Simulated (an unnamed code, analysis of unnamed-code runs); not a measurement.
## Formation energy and levels of the vacancy V_P in BP (F-43m)

Wanted: the transition levels of a vacancy in BP (F-43m), from a cell of 64 host atoms with 1 P taken out.

Calculated with the unnamed code; place-levels on r2SCAN runs: charge-transition levels and formation energies with image-charge correction and potential alignment at the atomic sites.

**1. Starting point**

The cell holds 63 atoms: 32 B and 31 P. Cell: a = 9.073 Å, b = 9.073 Å, c = 9.073 Å, α = 90.0°, β = 90.0°, γ = 90.0°. It derives from BP (space group F-43m). Nearest the centre at fractional (0.375, 0.375, 0.375): B11 at 1.96 Å, B18 at 1.96 Å, B33 at 1.96 Å, B56 at 1.96 Å, P7 at 3.21 Å, P6 at 3.21 Å, P5 at 3.21 Å, P13 at 3.21 Å.

Known beforehand: the electronic dielectric constant, 9.30, and the static one, 9.45, computed on the host (DFPT, PBEsol, on the LDA cell), and a cell off the functional's own equilibrium shifts the ionic part.

The cell's shortest repeat is 9.1 Å.

**2. Charge states**

Levels follow from differences of total energies between charge states, each relaxed by itself.

Random displacements of about 0.05 Å break the site symmetry at the start, so that the relaxation can reach a distorted minimum if there is one. Forces are taken at the zone centre alone. The cell holds 1 electron fewer than the neutral one, with a uniform background that keeps it neutral on the whole.

The sampling was tested on the host first: at the k-points planned (1x1x1 Gamma-centred) its energy lies 0.108 eV an atom from the dense-mesh value, so the final energies take a denser sampling.

One state's input; the others differ in charge, spin, start and seed, and in occupations where the table says so.

Input file qp1.relax_smeared/input.yaml:

```yaml
crystal:
  lattice:
    - [9.07280782, 0.0, 0.0]
    - [0.0, 0.0, -9.07280782]
    - [0.0, 9.07280782, 0.0]
  atoms:
    - { symbol: B, position: [0.0, 0.0, 0.0] }
    - { symbol: B, position: [0.0, 0.25, 0.25] }
[... 2 atom lines left out ...]
    - { symbol: P, position: [0.125, 0.125, 0.375] }
    - { symbol: P, position: [0.125, 0.375, 0.125] }
    - { symbol: P, position: [0.375, 0.125, 0.125] }
[... 3 atom lines left out ...]
    - { symbol: B, position: [0.25, 0.25, 0.5] }
[... 1 atom line left out ...]
    - { symbol: P, position: [0.125, 0.375, 0.625] }
    - { symbol: P, position: [0.375, 0.125, 0.625] }
[... 3 atom lines left out ...]
    - { symbol: B, position: [0.25, 0.5, 0.25] }
[... 1 atom line left out ...]
    - { symbol: P, position: [0.125, 0.625, 0.375] }
[... 1 atom line left out ...]
    - { symbol: P, position: [0.375, 0.625, 0.125] }
[... 1 atom line left out ...]
    - { symbol: B, position: [0.0, 0.5, 0.5] }
[... 1 atom line left out ...]
    - { symbol: B, position: [0.25, 0.5, 0.75] }
[... 3 atom lines left out ...]
    - { symbol: P, position: [0.375, 0.625, 0.625] }
[... 2 atom lines left out ...]
    - { symbol: B, position: [0.5, 0.25, 0.25] }
[... 2 atom lines left out ...]
    - { symbol: P, position: [0.625, 0.125, 0.375] }
    - { symbol: P, position: [0.625, 0.375, 0.125] }
[... 5 atom lines left out ...]
    - { symbol: B, position: [0.75, 0.25, 0.5] }
[... 1 atom line left out ...]
    - { symbol: P, position: [0.625, 0.375, 0.625] }
[... 2 atom lines left out ...]
    - { symbol: B, position: [0.5, 0.5, 0.0] }
[... 3 atom lines left out ...]
    - { symbol: P, position: [0.625, 0.625, 0.375] }
[... 3 atom lines left out ...]
    - { symbol: B, position: [0.5, 0.5, 0.5] }
[... 6 atom lines left out ...]
    - { symbol: P, position: [0.875, 0.875, 0.875] }
  host:
    repeats: [2, 2, 2]
    atoms:
      - { symbol: B, position: [0.0, 0.0, 0.0] }
      - { symbol: B, position: [0.0, 0.5, 0.5] }
      # ... 6 more atoms of the perfect host
total_charge: 1
basis:
  ecutwfc: 500
  xc_grid: 2
hamiltonian:
  xc: r2scan
kpoints:
  mp_grid: { grid: [1, 1, 1] }
scf:
  occupations: { method: fermi_dirac, width: 0.01 }
  max_iter: 60
output:
  forces: true
  charged_corrections:
    epsilon: 9.3
    static_epsilon: 9.45
    defect_position: [0.375, 0.375, 0.375]
relax:
  f_tol: 0.01
  max_steps: 80
  random_displacement: { amplitude: 0.05, seed: 5148 }
checkpoint:
  write: "../qp1.relax_smeared.run"
  compress: false
  write_wavefunctions: true
  write_every: 100000
```

On the command line:

```
> dft run input.yaml --threads 4 --pin off --max-ram 7536MiB --backend cpu --events-out ev --progress --plain --runs-dir out
```

Defect states can disperse in a cell of this size, so the energy is taken again at a 2×2×2 shifted mesh, on the relaxed structure.

The run of this state that the levels use, under r2SCAN:

Input file qp1.point/input.yaml:

```yaml
crystal:
  checkpoint: "../qp1.relax_smeared.run"
  host: checkpoint
total_charge: 1
basis:
  ecutwfc: 500
  xc_grid: 2
hamiltonian:
  xc: r2scan
kpoints:
  mp_grid: { grid: [2, 2, 2], shift: [0.5, 0.5, 0.5] }
scf:
  occupations: { method: fermi_dirac, width: 0.01 }
  max_iter: 60
output:
  forces: true
  eigenvalues: true
  charged_corrections:
    epsilon: 9.3
    static_epsilon: 9.45
    defect_position: [0.375, 0.375, 0.375]
  eigenstates: { localisation: true }
  populations: true
  band_densities: [{ bands: [v1, v1] }, { bands: [c1, c1] }]
  write_density: true
  write_potential: true
  volumetric_format: npy
checkpoint:
  read: "../qp1.relax_smeared.run"
  write: "../qp1.point.run"
  compress: false
  write_wavefunctions: false
  write_every: 100000
```

Relaxations under r2SCAN at the zone centre alone; times on 4 threads of Arm Neoverse V2, shared host:

| charge | moment (μB) | occupations | outcome | steps | largest displacement against the far atoms (Å) | time |
| --- | --- | --- | --- | --- | --- | --- |
| 0 | 1 | fermi-dirac | converged | 7 | 0.21 | 2 min |
| +1 | 0 | fermi-dirac | converged | 5 | 0.21 | 29 s |
| +2 | 1 | fermi-dirac | converged | 8 | 0.21 | 1.8 min |

Single points under r2SCAN at a 2×2×2 shifted mesh; times on 4 threads of Arm Neoverse V2, shared host:

| charge | moment (μB) | occupations | outcome | time |
| --- | --- | --- | --- | --- |
| 0 | 1 | fermi-dirac | converged | 2.4 min |
| +1 | 0 | fermi-dirac | converged | 41 s |
| +2 | 1 | fermi-dirac | converged | 89 s |

Distances (Å) from the ideal centre to the nearest atoms after relaxation with r2SCAN:

| charge | moment (μB) | 1. | 2. | 3. | 4. | 5. | 6. |
| --- | --- | --- | --- | --- | --- | --- | --- |
| 0 | 1 | B 2.16 | B 2.16 | B 2.18 | B 2.18 | P 3.18 | P 3.18 |
| +1 | 0 | B 2.17 | B 2.18 | B 2.18 | B 2.18 | P 3.19 | P 3.19 |
| +2 | 1 | B 2.17 | B 2.17 | B 2.17 | B 2.17 | P 3.19 | P 3.19 |

**3. place-levels, r2SCAN**

A charged cell interacts with its images and the background, and its potential has another zero than the host's. place-levels removes the first by a point-charge model, screened by the static dielectric constant since the ions have relaxed around the charge, and the second by comparing potentials at atoms far from the defect.

The host is a run of the defect-free crystal in the same cutoffs, grids and k-points, so that basis and sampling errors cancel in part in the differences. The host is run in a cell of 8 atoms on a matching mesh. Its band edges are searched through the zone by a band path, so the gap is smaller than, or equal to, that on the mesh. Chemical potentials are energies per atom of P (black phosphorus), run with the same functional and cutoff.

Input file levels.point.yaml:

```yaml
host:
  run: host.point.run
states: [q0_M1.point.run, qp1.point.run, qp2_M1.point.run]
geometry_from:
  q0_M1.point.run: q0_M1.relax_smeared.run
  qp1.point.run: qp1.relax_smeared.run
  qp2_M1.point.run: qp2_M1.relax_smeared.run
chemical_potentials:
  P:
    energy: -759.163824
    dataset: <sha256 of the dataset>
epsilon: 9.3
static_epsilon: 9.45
vertical:
  - { from: qp1.point.run, to: qp1.point_neutral.run }
  - { from: qp2_M1.point.run, to: qp2_M1.point_neutral.run }
```

On the command line:

```
> dft place-levels levels.point.yaml -- --threads 4 --pin off --max-ram 7536MiB
```

Numbers of over 12 decimals in the logs are rounded to 6 here.

Output:

```text
[... repeated set-up lines and file paths are left out, and long positions are rounded to six places ...]
(+2/+1) 0.130 eV beneath the valence edge (-0.946 eV without the band-filling correction), in the valence band
(+1/0) 0.706 eV above the valence edge, 0.704 eV under the conduction edge
formation energy of charge +2: +5.396 eV with the Fermi level at the valence edge
formation energy of charge +1: +5.266 eV with the Fermi level at the valence edge
formation energy of charge 0: +5.973 eV with the Fermi level at the valence edge
vertical +1 to 0: no energy, since no alignment is typed
  the change from vertical[0].from (qp1.point.run) to vertical[0].to (qp1.point_neutral.run): by its potential at epsilon 9.3 it stands at 0.375 0.375 0.375, with an rms radius of about 3.2 Å (1.9 1.9 1.9 Å across the planes of the cell's vectors); [...]
vertical +2 to 0: no energy, since no alignment is typed
  the change from vertical[1].from (qp2_M1.point.run) to vertical[1].to (qp2_M1.point_neutral.run): by its potential at epsilon 9.3 it stands at 0.375 0.375 0.374, with an rms radius of about 3.1 Å (1.8 1.8 1.8 Å across the planes of the cell's vectors); [...]
  edges by r2scan, gap 1.410 eV; the host is sampled to repeats of 25.66 Å
  the defect's cells are sampled to repeats of 25.66 Å, like sampling
  charge +2: -28587.0984 eV with its correction of +0.060 eV, at epsilon 9.45, aligned at sites: -0.4466 eV, mean over 35 atomic sites at or beyond 4.54 Å from the defect at [0.3750, 0.3750, 0.3750], with +0.000000 for the charge's moments and without [...]
  charge +1: -28578.7955 eV with its correction of -0.160 eV, at epsilon 9.45, aligned at sites: -0.3980 eV, mean over 35 atomic sites at or beyond 4.54 Å from the defect at [0.3750, 0.3750, 0.3750], with +0.000000 for the charge's moments and without [...]
  charge 0: +0.000 eV for its dipole among its images, +0.000 omitted
  of states[2] (qp2_M1.point.run): it parts from the run at its places by a charge that spreads by about 1.8 Å along one vector (1.6 Å or more is wide), by its potential at epsilon 9.3, taken for that of held ions (one typed too small widens it), where the [...]
  of states[1] (qp1.point.run): it parts from the run at its places by a charge that spreads by about 1.9 Å along one vector (1.6 Å or more is wide), by its potential at epsilon 9.3, taken for that of held ions (one typed too small widens it), where the cell [...]
  of states[0] (q0_M1.point.run): stability_check_not_made
  of vertical[0].from (qp1.point.run): it parts from the run at its places by a charge that spreads by about 1.9 Å along one vector (1.6 Å or more is wide), by its potential at epsilon 9.3, taken for that of held ions (one typed too small widens it), where [...]
  of vertical[0].to (qp1.point_neutral.run): stability_check_not_made
  of vertical[1].from (qp2_M1.point.run): its sublattices stand up to 0.0085 Å off the host's, which by the two runs' forces adds about +0.07 eV to its energy against the host's, and moves the band edges: relax the crystal first, and build the cells on it; [...]
  of vertical[1].to (qp2_M1.point_neutral.run): stability_check_not_made
```

Elapsed: 0.27 s, on 4 threads of Arm Neoverse V2, shared host.

Levels between the charges placed, in eV above the valence top:

|  | gap (eV) | (+2/+1) | (+1/0) |
| --- | --- | --- | --- |
| r2SCAN | 1.41 | -0.13 | 0.71 |

Corrections by state:

| charge | moment (μB) | image terms and alignment (eV) | band filling (eV) | ε used | over the lowest of its charge, as the program ranks them, band filling apart (eV) |
| --- | --- | --- | --- | --- | --- |
| +2 | 1.0 | 0.060 | -0.816 | 9.45 | 0.000 |
| +1 | 0.0 | -0.160 | - | 9.45 | 0.000 |
| 0 | 1.0 | 0.000 | - | - | 0.000 |

The charged structures listed were also run neutral, and place-levels reads from each pair, by the potential or the spins, how wide the charge is by which they differ; that can be the carrier of either run.

| charge | rms radius (Å) | spread where it is widest against the cell (Å) | wide from (Å) | reading |
| --- | --- | --- | --- | --- |
| +2 | 3.1 | 1.79 | 1.57 | wide |
| +1 | 3.2 | 1.85 | 1.57 | wide |

The neutral runs of these pairs need not share the spin of the lowest neutral state, and very wide values only mean spread over the cell.

From the program's caveats on the states, each cut to its opening words:

- charge +2 (1 μB): it parts from the run at its places by a charge that spreads by about 1.8 Å along one vector (1.6 Å or more is wide), by its potential at epsilon 9.3, taken [...]
- charge +2 (1 μB): a band-filling correction moves a carrier to the host's band edge, which changes its energy by -0.816 eV
- charge +2 (1 μB): the host's ions (past the first shell or, of a walk that freed a part, those that it held) aren't shown at rest: they stand up to 0.020 Å off their sites, 1.27 [...]
- charge +2 (1 μB): its sublattices stand up to 0.0085 Å off the host's, which by the two runs' forces adds about +0.07 eV to its energy against the host's, and moves the band [...]
- charge +2 (1 μB), 0 (1 μB): flagged: stability check not made
- charge +1: it parts from the run at its places by a charge that spreads by about 1.9 Å along one vector (1.6 Å or more is wide), by its potential at epsilon 9.3, taken [...]

The host's formation energy from the elements is -0.484 eV per atom; it sets how far the chemical potentials can move.

Limit set by the element alone; other compounds of these elements are not counted. Chemical potentials from the elements' reference states: B 0.00 eV, P -0.97 eV. Formation energy by charge state (B-rich; gap 1.41 eV):

| charge | at valence top (eV) | at conduction bottom (eV) | correction included (eV) |
| --- | --- | --- | --- |
| +2 | 4.43 | 7.25 | -0.76 |
| +1 | 4.30 | 5.71 | -0.16 |
| 0 | 5.00 | 5.00 | 0.00 |

| Fermi level (eV) | lowest formation energy (eV) |
| --- | --- |
| 0.00 | 4.30 |
| 0.13 | 4.43 |
| 0.26 | 4.55 |
| 0.38 | 4.68 |
| 0.51 | 4.81 |
| 0.64 | 4.94 |
| 0.77 | 5.00 |
| 0.90 | 5.00 |
| 1.03 | 5.00 |
| 1.15 | 5.00 |
| 1.28 | 5.00 |
| 1.41 | 5.00 |

Limit set by the element alone; other compounds of these elements are not counted. Chemical potentials from the elements' reference states: P 0.00 eV, B -0.97 eV. Formation energies (P-rich), with the Fermi level at the valence top and at the conduction bottom (gap 1.41 eV):

| charge | at valence top (eV) | at conduction bottom (eV) | correction included (eV) |
| --- | --- | --- | --- |
| +2 | 5.40 | 8.22 | -0.76 |
| +1 | 5.27 | 6.68 | -0.16 |
| 0 | 5.97 | 5.97 | 0.00 |

(Fermi level (eV), lowest formation energy (eV)): (0.00, 5.27), (0.13, 5.39), (0.26, 5.52), (0.38, 5.65), (0.51, 5.78), (0.64, 5.91), (0.77, 5.97), (0.90, 5.97), (1.03, 5.97), (1.15, 5.97), (1.28, 5.97), (1.41, 5.97)

**4. What came out**

| Item | Value |
| --- | --- |
| gap of the host | 1.41 eV (r2SCAN) |
| level (plus 2/plus 1) | 0.13 eV below the valence top (-0.95 eV above the valence top without the band-filling term) |
| level (plus 1/0) | 0.71 eV above the valence top |
| lowest of the charges placed, just above the valence top (0.02 eV) | +1 |
| lowest of the charges placed, just below the conduction bottom (0.02 eV) | 0 |
| lowest formation energy at mid-gap of the charges run, B-rich | 5.00 eV |
| lowest formation energy at mid-gap of the charges run, P-rich | 5.97 eV |

Of the charges placed (0, +1 and +2), the lowest changes at 0.71 eV (+1/0) above the valence top, in a gap of 1.41 eV. Charges below 0 were not placed, so these runs say nothing of levels that involve them. States placed: +2 at 1 μB; +1 at 0 μB; 0 at 1 μB. Other spin states or structures, where not listed, weren't placed. The program finds carriers beyond a band edge of the host and adds a band-filling term at charge +2 (-0.82 eV); steps to such a charge show no bound level, and a defect level inside a band would be read the same way. Limits: r2SCAN makes the gap too small and tends to spread out bound carriers; force components of up to 0.46 eV/Å remain in a run at the final settings.

[Logs are printed without paths, hosts, clocks, repeated set-up lines and the standing remarks that a program may print on its own settings, such as how far it seeks lower states.]

[Hosts, paths, dates, database ids (printed as entryN), source tags and the programs' standing remarks are cut or masked in the printed files.]

[Where a table of states has a column of steps, it counts the stored structures, which are thinned; the runs took as many ionic steps or more.]

[A defect's name tells the site on which it was built; relaxed atoms can leave that site.]

[For some hosts the program warned that the k-mesh of the response run may be too coarse for force constants and the static dielectric constant; such warnings are not shown here.]
